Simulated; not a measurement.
# Fluorite-type ScH2, an end member of the NbH2–ScH2 series (96 atoms): geometry optimisation

Wanted: the relaxed structure of fluorite-type ScH2, an end member of the NbH2–ScH2 series (96 atoms) and its electronic structure.

Method: Kohn-Sham DFT, LDA, PAW (set soft_2), plane waves.

## 1. The starting structure

The cell holds 96 atoms: 32 Sc and 64 H. Its edges and angles: a = 9.566 Å, b = 9.566 Å, c = 9.566 Å, α = 90.0°, β = 90.0°, γ = 90.0°. It derives from NbH2 (fluorite-type), repeated 2×2×2. Fluorite-type NbH2, 2 x 2 x 2 conventional cells, 32 of 32 Nb sites given to Sc at random (x = 1.000), lattice by Vegard's rule (a = 4.783 Å); every coordinate displaced by a Gaussian of 0.02 Å.

## 2. Relaxation

The atoms are relaxed in the fixed cell, aiming at the force tolerance of the input.

File input.yaml:

```yaml
crystal:
  lattice:
    - [9.5664, 0.0, 0.0]
    - [0.0, 9.5664, 0.0]
    - [0.0, 0.0, 9.5664]
  atoms:
    - { symbol: Sc, position: [0.00236, 0.00254, 0.99607] }
    - { symbol: H, position: [0.12304, 0.12458, 0.12674] }
    - { symbol: H, position: [0.37763, 0.3758, 0.37775] }
    - { symbol: Sc, position: [0.00213, 0.24983, 0.24716] }
    - { symbol: H, position: [0.1237, 0.37988, 0.37332] }
    - { symbol: H, position: [0.37479, 0.12554, 0.12506] }
    - { symbol: Sc, position: [0.24735, 0.9964, 0.2498] }
    - { symbol: H, position: [0.3771, 0.12725, 0.37533] }
    - { symbol: H, position: [0.12337, 0.37413, 0.12349] }
    - { symbol: Sc, position: [0.2507, 0.24868, 0.00135] }
    - { symbol: H, position: [0.37534, 0.37122, 0.12556] }
    - { symbol: H, position: [0.12458, 0.12729, 0.37832] }
    - { symbol: Sc, position: [0.99821, 0.00106, 0.50098] }
    - { symbol: H, position: [0.12414, 0.12612, 0.62181] }
    - { symbol: H, position: [0.37795, 0.37693, 0.87355] }
    - { symbol: Sc, position: [0.00201, 0.24923, 0.74737] }
    - { symbol: H, position: [0.12566, 0.37371, 0.87519] }
    - { symbol: H, position: [0.37279, 0.12736, 0.62638] }
    - { symbol: Sc, position: [0.24889, 0.99979, 0.75413] }
    - { symbol: H, position: [0.37695, 0.1251, 0.87574] }
    - { symbol: H, position: [0.12548, 0.37434, 0.62263] }
    - { symbol: Sc, position: [0.25073, 0.25, 0.4983] }
    - { symbol: H, position: [0.37328, 0.37625, 0.62673] }
    - { symbol: H, position: [0.12426, 0.12459, 0.87792] }
    - { symbol: Sc, position: [0.9984, 0.49964, 0.00112] }
    - { symbol: H, position: [0.12251, 0.62354, 0.13062] }
    - { symbol: H, position: [0.37265, 0.8761, 0.37795] }
    - { symbol: Sc, position: [0.00064, 0.74663, 0.25248] }
    - { symbol: H, position: [0.12675, 0.87652, 0.37297] }
    - { symbol: H, position: [0.3727, 0.62884, 0.12548] }
    - { symbol: Sc, position: [0.24846, 0.49909, 0.25037] }
    - { symbol: H, position: [0.37911, 0.62217, 0.37088] }
    - { symbol: H, position: [0.12384, 0.87211, 0.12688] }
    - { symbol: Sc, position: [0.24884, 0.7516, 0.00088] }
    - { symbol: H, position: [0.37763, 0.87281, 0.12707] }
    - { symbol: H, position: [0.12529, 0.62748, 0.37753] }
    - { symbol: Sc, position: [0.99433, 0.5035, 0.4974] }
    - { symbol: H, position: [0.129, 0.62334, 0.62466] }
    - { symbol: H, position: [0.37533, 0.87526, 0.87406] }
    - { symbol: Sc, position: [0.99905, 0.74962, 0.75392] }
    - { symbol: H, position: [0.1253, 0.8724, 0.87753] }
    - { symbol: H, position: [0.37292, 0.62633, 0.62464] }
    - { symbol: Sc, position: [0.25018, 0.49838, 0.74943] }
    - { symbol: H, position: [0.37707, 0.62883, 0.86932] }
    - { symbol: H, position: [0.12393, 0.87464, 0.62776] }
    - { symbol: Sc, position: [0.24839, 0.74925, 0.50055] }
    - { symbol: H, position: [0.3766, 0.87702, 0.62694] }
    - { symbol: H, position: [0.12508, 0.62328, 0.87408] }
    - { symbol: Sc, position: [0.50081, 0.00397, 0.99689] }
    - { symbol: H, position: [0.62722, 0.12657, 0.12457] }
    - { symbol: H, position: [0.8763, 0.37621, 0.3758] }
    - { symbol: Sc, position: [0.50456, 0.24966, 0.24806] }
    - { symbol: H, position: [0.62366, 0.37186, 0.37317] }
    - { symbol: H, position: [0.87466, 0.12628, 0.124] }
    - { symbol: Sc, position: [0.74967, 0.00119, 0.25116] }
    - { symbol: H, position: [0.87164, 0.12489, 0.37961] }
    - { symbol: H, position: [0.62231, 0.37757, 0.12319] }
    - { symbol: Sc, position: [0.75075, 0.24995, 0.9986] }
    - { symbol: H, position: [0.87588, 0.37686, 0.12377] }
    - { symbol: H, position: [0.62267, 0.12601, 0.37743] }
    - { symbol: Sc, position: [0.49797, 0.00194, 0.50048] }
    - { symbol: H, position: [0.62836, 0.12353, 0.6266] }
    - { symbol: H, position: [0.87777, 0.37635, 0.87486] }
    - { symbol: Sc, position: [0.4994, 0.24741, 0.74972] }
    - { symbol: H, position: [0.62547, 0.37554, 0.8737] }
    - { symbol: H, position: [0.87392, 0.12073, 0.62524] }
    - { symbol: Sc, position: [0.74711, 0.00038, 0.74869] }
    - { symbol: H, position: [0.87824, 0.12231, 0.87542] }
    - { symbol: H, position: [0.62345, 0.37216, 0.62411] }
    - { symbol: Sc, position: [0.74871, 0.25005, 0.50157] }
    - { symbol: H, position: [0.87349, 0.37872, 0.62488] }
    - { symbol: H, position: [0.62694, 0.12713, 0.87407] }
    - { symbol: Sc, position: [0.49703, 0.50209, 0.99777] }
    - { symbol: H, position: [0.62402, 0.62143, 0.12571] }
    - { symbol: H, position: [0.87421, 0.87762, 0.37271] }
    - { symbol: Sc, position: [0.49693, 0.75079, 0.25015] }
    - { symbol: H, position: [0.62356, 0.87844, 0.37681] }
    - { symbol: H, position: [0.87254, 0.62832, 0.12389] }
    [... 12 atom lines left out ...]
    - { symbol: Sc, position: [0.74722, 0.50368, 0.75308] }
    - { symbol: H, position: [0.87429, 0.62535, 0.87673] }
    - { symbol: H, position: [0.62404, 0.87584, 0.62166] }
    - { symbol: Sc, position: [0.75021, 0.74968, 0.50196] }
    - { symbol: H, position: [0.87522, 0.87569, 0.6256] }
    - { symbol: H, position: [0.6245, 0.62587, 0.87246] }
kpoints:
  mp_grid: { grid: [2, 2, 2] }
hamiltonian:
  xc: lda
scf:
  occupations: { method: gaussian, width: 0.05 }
output:
  forces: true
relax:
  f_tol: 0.05
  max_steps: 42
```

The run is started by

```bash
dft run input.yaml --threads 4 --pin off --max-ram 8192MiB --backend cpu --events-out ev --progress --plain --runs-dir out
```

Numbers of over 12 decimals in the logs are rounded to 6 here.

What it wrote:

```text
Engine: dft, x86_64-unknown-linux-gnu
Pseudopotentials: kind: paw
Pseudopotential: Sc, paw, valence charge 11, recommended cutoff 420 eV (normal), Sc.paw
Pseudopotential: H, paw, valence charge 1, recommended cutoff 420 eV (normal), H.paw
[... 3 lines on functional and potentials left out ...]
Crystal: 96 atoms, lattice volume = 875.479 Å³
Basis set: ecut = 420 eV, 17071 PW (Γ)
Bands: 304, of which v1, the nominal top of the filled ones, is band 208 counted from 1 (207 counted from 0)
Symmetry: 1 space group operations
Space group: P1 (ITA 1), of the structure as read, at distance tolerance 9.6e-5 Å
k-points: 8
[... 6 lines on functional and potentials left out ...]
Initial density: superposition of atomic densities (neutral atoms: chi_scale 0, normalization atom), corrected by the library's trained network
Initial wavefunctions: pseudopotential atomic-orbital guess
Functional: x = slater, c = lda
SCF iter   1: F=—  HF=-67922.512785 eV  |F-HF|=—  |Δ(HF+E_count)|=         —  Δρ=1.17e-2  dr2=8.38e-1  ethr=1.77e-3  ⟨swp⟩=4.9  Hψ=9018  notcnv=0  defer=94
preconditioner: auto → Kerker (q_TF=auto, 2.410 Å⁻¹)  [metal: Δε(μ)=0.009 eV  Ē_g=6.154 eV  σ=0.050 eV  W_gap=0.10  n_scr=202 (ndim 8)  ℏωp=15.9 eV  f_vac=0.000  D(μ)=47.17/eV (n_scr^D=460)]
SCF iter   2: F=—  HF=-67922.291285 eV  |F-HF|=—  |Δ(HF+E_count)|=   2.21e-1  Δρ=6.17e-3  dr2=2.42e-1  ethr=2.01e-4  ⟨swp⟩=1.1  Hψ=2801  notcnv=0  defer=217
SCF iter   3: F=—  HF=-67922.208231 eV  |F-HF|=—  |Δ(HF+E_count)|=   8.31e-2  Δρ=5.08e-4  dr2=1.04e-3  ethr=5.81e-5  ⟨swp⟩=2.0  Hψ=2518  notcnv=0  defer=217
SCF iter   4: F=—  HF=-67922.209626 eV  |F-HF|=—  |Δ(HF+E_count)|=   1.40e-3  Δρ=1.28e-4  dr2=7.83e-5  ethr=2.50e-7  ⟨swp⟩=2.1  Hψ=1906  notcnv=0  defer=217
iter 5 did not close the SCF: its close was put off for the readings that it lacked (scf_convergence_deferred on its scf_iter line)
SCF iter   5: F=-67922.209638 eV  HF=-67922.209639 eV  |F-HF|=1.02e-6  |Δ(HF+E_count)|=   1.32e-5  Δρ=1.92e-5  dr2=3.57e-6  ethr=1.88e-8  ⟨swp⟩=3.0  Hψ=3236  notcnv=0  defer=217
SCF iter   6: F=-67922.209639 eV  HF=-67922.209639 eV  |F-HF|=1.45e-7  |Δ(HF+E_count)|=   2.65e-7  Δρ=5.18e-6  dr2=3.27e-7  ethr=8.59e-10  ⟨swp⟩=1.0  Hψ=5905  notcnv=0
SCF 1 converged in 6 iterations: F = -67922.209639 eV  dr2 = 3.27e-7
  greatest PAW one-centre occupation: 0.998 electrons in one spin orbital (limit 2), on the Sc atom at site 87 (counted from 0), in its partial waves of l = 0
relax step   1: F+E_penalty+E_count = -67922.20963887 eV  Δ(F+E_penalty+E_count) = +0.000e0 eV  max|allowed force component| = 4.813e-1 eV/Å  Δτ_max = 0.0000 Å  (6 SCF iters, dr2 threshold 6.25e-5 eV, accepted)
[...]
relax step   2: F+E_penalty+E_count = -67921.47444255 eV  Δ(F+E_penalty+E_count) = +7.352e-1 eV  max|allowed force component| = 8.049e-1 eV/Å  Δτ_max = 0.1956 Å  (6 SCF iters, dr2 threshold 1.45e-5 eV, rejected (line search))
[...]
relax step   3: F+E_penalty+E_count = -67922.52385288 eV  Δ(F+E_penalty+E_count) = -3.142e-1 eV  max|allowed force component| = 1.198e-2 eV/Å  Δτ_max = 0.0667 Å  (8 SCF iters, accepted)
SCF converged after 8 iterations
Free energy (F): -67922.523853 eV
Harris-Foulkes:  -67922.523853 eV  (|F-HF|=7.81e-9)
Internal energy: -67922.456450 eV  (E = F + TS)
E sigma→0 (E₀):  -67922.490152 eV
Entropy (-TS):   -0.067403 eV (-0.702 meV/atom)
Fermi energy:    8.771442 eV
--- Per-component energies (eV) ---
  E_band       = -5432.613640
  E_kinetic    = 9267.289174
  E_local      = -27144.087563  (includes V_loc(G=0)·N_el)
  E_nonlocal   = 2798.784343
  E_hartree    = 9165.276920
  E_xc         = -3916.771699
  E_vxc        = -4919.356486  (∫ρ·V_xc dr)
  E_paw        = -29134.624074  (= ΣΔE_a)
  E_vpaw       = -3765.719034  (= ΣTr[D̂ρ^β])
  E_aug_tail   = -0.078114  (compensation charges beyond the density's cutoff)
  E_ewald      = -28968.002964
  E_core_change = 9.757529  (= ΣΔE_core)
  E_smearing   = -0.067403  (= −TS)
  E_closure    = 0.000000  (closes the sum)
  Σ components = -67922.523853   (vs F -67922.523853, Δ=0.00e0)
--- Forces (eV/Å), atoms counted from 1 ---
  atom   1  Sc    -0.00221946    -0.00518681     0.00842454
  atom   2  H      0.00395851    -0.00134417    -0.00300236
  atom   3  H     -0.00347491    -0.00195624    -0.00355346
  atom   4  Sc    -0.00354015     0.00196572     0.00486295
  atom   5  H     -0.00113501    -0.00619843     0.00215357
  atom   6  H      0.00100122    -0.00057860    -0.00035840
  atom   7  Sc     0.00570252     0.00483887    -0.00320007
  atom   8  H     -0.00311662    -0.00103401    -0.00023497
  atom   9  H      0.00152217     0.00039347     0.00082737
  atom  10  Sc    -0.00129124     0.00146616    -0.00128826
  atom  11  H     -0.00080182     0.00509129     0.00023236
  atom  12  H     -0.00186371    -0.00163125    -0.00455976
  atom  13  Sc     0.00291656     0.00097008    -0.00255189
  atom  14  H      0.00046208    -0.00158939     0.00319177
[...]
atom  95  H     -0.00096999    -0.00032338     0.00030996
  atom  96  H     -0.00097618    -0.00013450     0.00515028
  max |Σ_I F_I| component: 3.21e-6 eV/Å
--- Relaxed structure (3 steps of the walk, 2 accepted, 0 SCFs on fresh bases) ---
  F+E_penalty+E_count = -67922.52385288 eV   max|allowed force component| = 1.198e-2 eV/Å
  atoms:
    - { symbol: Sc, position: [-0.00024548, 0.000204235, 1.000092] }
    - { symbol: H, position: [0.124654, 0.125217, 0.125227] }
    - { symbol: H, position: [0.374907, 0.375242, 0.375210] }
    - { symbol: Sc, position: [-0.000195728, 0.250226, 0.250120] }
[...]
- { symbol: H, position: [0.624770, 0.625242, 0.874991] }
```

It took 74 s on 4 threads of Intel Xeon 6975P-C (Granite Rapids), shared host; peak memory 5.7 GiB.

Relaxation path:

```tsv
step	energy less that of the first step (eV)	largest force component (eV/Å)
1	0.0000	0.4813
2	0.7352	0.8049
3	-0.3142	0.0120
```

Relaxation step 2 was tried and not accepted.

The atoms that moved most (Å):

```tsv
atom	dx	dy	dz	length
H44	-0.022	-0.033	0.054	0.067
Sc37	0.051	-0.030	0.026	0.064
H32	-0.041	0.028	0.040	0.064
H26	0.021	0.015	-0.051	0.057
H56	0.029	0.003	-0.042	0.051
Sc1	-0.025	-0.022	0.038	0.051
Sc52	-0.045	0.005	0.019	0.049
Sc91	0.024	-0.033	-0.028	0.049
```

The relaxation changed the energy by -3.27 meV/atom, and atoms moved by 0.033 Å r.m.s., 0.067 Å at most.

## 3. Local order after relaxation

Density 2.85 g/cm³, 9.120 Å³ an atom.

Pair distribution functions g(r), in bins of 0.2 Å:

```tsv
r (Å)	total	H-H	H-Sc	Sc-Sc
2.00	4.50	0.00	10.10	0.00
2.20	0.00	0.00	0.00	0.00
2.40	2.58	5.80	0.00	0.00
2.60	0.00	0.00	0.00	0.00
2.80	0.00	0.00	0.00	0.00
3.00	0.00	0.00	0.00	0.00
3.20	0.00	0.00	0.00	0.00
3.40	3.83	5.75	0.00	11.45
3.60	0.00	0.00	0.00	0.00
3.80	0.00	0.00	0.00	0.00
4.00	3.67	0.00	8.25	0.00
4.20	1.14	2.56	0.00	0.00
4.40	0.00	0.00	0.00	0.00
4.60	0.00	0.00	0.00	0.00
4.80	0.95	1.43	0.00	2.87
5.00	0.00	0.00	0.00	0.00
5.20	2.12	0.00	4.79	0.00
5.40	2.04	4.61	0.00	0.00
5.60	0.00	0.00	0.00	0.00
5.80	2.52	3.79	0.00	7.55
6.00	0.00	0.00	0.00	0.00
6.20	2.00	0.00	4.50	0.00
6.40	0.00	0.00	0.00	0.00
6.60	0.00	0.00	0.00	0.00
6.80	0.95	1.43	0.00	2.85
7.00	2.32	0.00	5.20	0.00
7.20	1.41	3.17	0.00	0.00
7.40	0.00	0.00	0.00	0.00
```

Bonds by pair of elements; cutoffs follow the first minimum of g(r), held within bounds set by covalent radii, and pairs that aren't listed don't count as bonded:

```tsv
pair A-B	cutoff (Å)	bonds	mean length (Å)	spread (Å)	shortest (Å)	B about A	A about B
H-Sc	2.48	256	2.07	0.001	2.07	4	8
```

How many atoms have how many bonded neighbours:

```tsv
element	mean	4	8
H	4	64	0
Sc	8	0	32
```

Bond angles (no mean is given where the spread exceeds 20°):

```tsv
angle	count	mean (°)	spread (°)
H-Sc-H	896	-	-
Sc-H-Sc	384	110	0
```

By these cutoffs all H atoms have 4 and all Sc atoms have 8 bonded neighbours.

(Part 1 of 2 ends here.)

[Logs are printed without paths, hosts, clocks, repeated set-up lines and the standing remarks that a program may print on its own settings, such as how far it seeks lower states.]

[Hosts, paths, dates, database ids (printed as entryN), source tags and the programs' standing remarks are cut or masked in the printed files.]
